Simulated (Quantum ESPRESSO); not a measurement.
## HfO2: electronic free energy of the static lattice less the lowest against volume, fitted and tested on a withheld row

System: HfO2, 1 Hf and 2 O in the cell, space group Fm-3m. From the study “HfO2 (Fm-3m): how pressure shifts the optical phonon”.

Method: DFT PBEsol, scalar-relativistic, plane waves, PseudoDojo norm-conserving pseudopotentials (Quantum ESPRESSO 7.5). Settings shared by all rows: cutoff 92 Ry, 8×8×8 k-mesh, fixed occupations, SCF threshold 1.00e-12 Ry.

Each row is one run; the cell is scaled evenly and the fractional positions agree within 0.0002.

The table, with one value held back (times on 4 MPI ranks of Arm Neoverse V2, shared host):

| volume (Å³/atom) | electronic free energy of the static lattice less the lowest (meV/atom) | time |
| --- | --- | --- |
| 9.9197 | 35.46 | 13 s |
| 10.236 | ? | 15 s |
| 10.553 | 0.00 | 18 s |
| 10.869 | 7.54 | 17 s |
| 11.186 | 28.70 | 24 s |

Q: What electronic free energy of the static lattice less the lowest should the row at volume = 10.236 Å³/atom hold? Fit a suitable law to the other rows.

**Law.** Energy against volume follows the Birch–Murnaghan form, which is a polynomial in the Eulerian strain: second order (which fixes B′ at 4), a parabola in t = (V/10.553)^(−2/3) − 1. In symbols, E = c0 + c1 t + c2 t², with electronic free energy of the static lattice less the lowest in meV/atom.

**Fit.** Least squares on 4 rows gives c0 = 0.03193, c1 = 3.8994 and c2 = 19873.2.

| volume (Å³/atom) | t | computed | fit | computed − fit |
| --- | --- | --- | --- | --- |
| 9.9197 | 0.042121 | 35.46 | 35.455 | 0.005 |
| 10.553 | 0 | 0.00 | 0.032 | -0.032 |
| 10.869 | -0.019477 | 7.54 | 7.495 | 0.045 |
| 11.186 | -0.038091 | 28.70 | 28.718 | -0.018 |

The slope vanishes at t = -9.81e-5, so the minimum lies at V = 10.553 × (1 + t)^(−3/2) = 10.55 Å³/atom. There B = V d²E/dV² = (4/9)(1 + t)² (d²E/dt²) / V = 268 GPa.

**Prediction.** At volume = 10.236 Å³/atom, t = 0.020541, so the law predicts 8.497 meV/atom. The computed value is 8.40 meV/atom, 0.097 below the prediction. The row lies between fitted rows, so this is an interpolation.

[Hosts, paths, dates, database ids (printed as entryN), source tags and the programs' standing remarks are cut or masked in the printed files.]
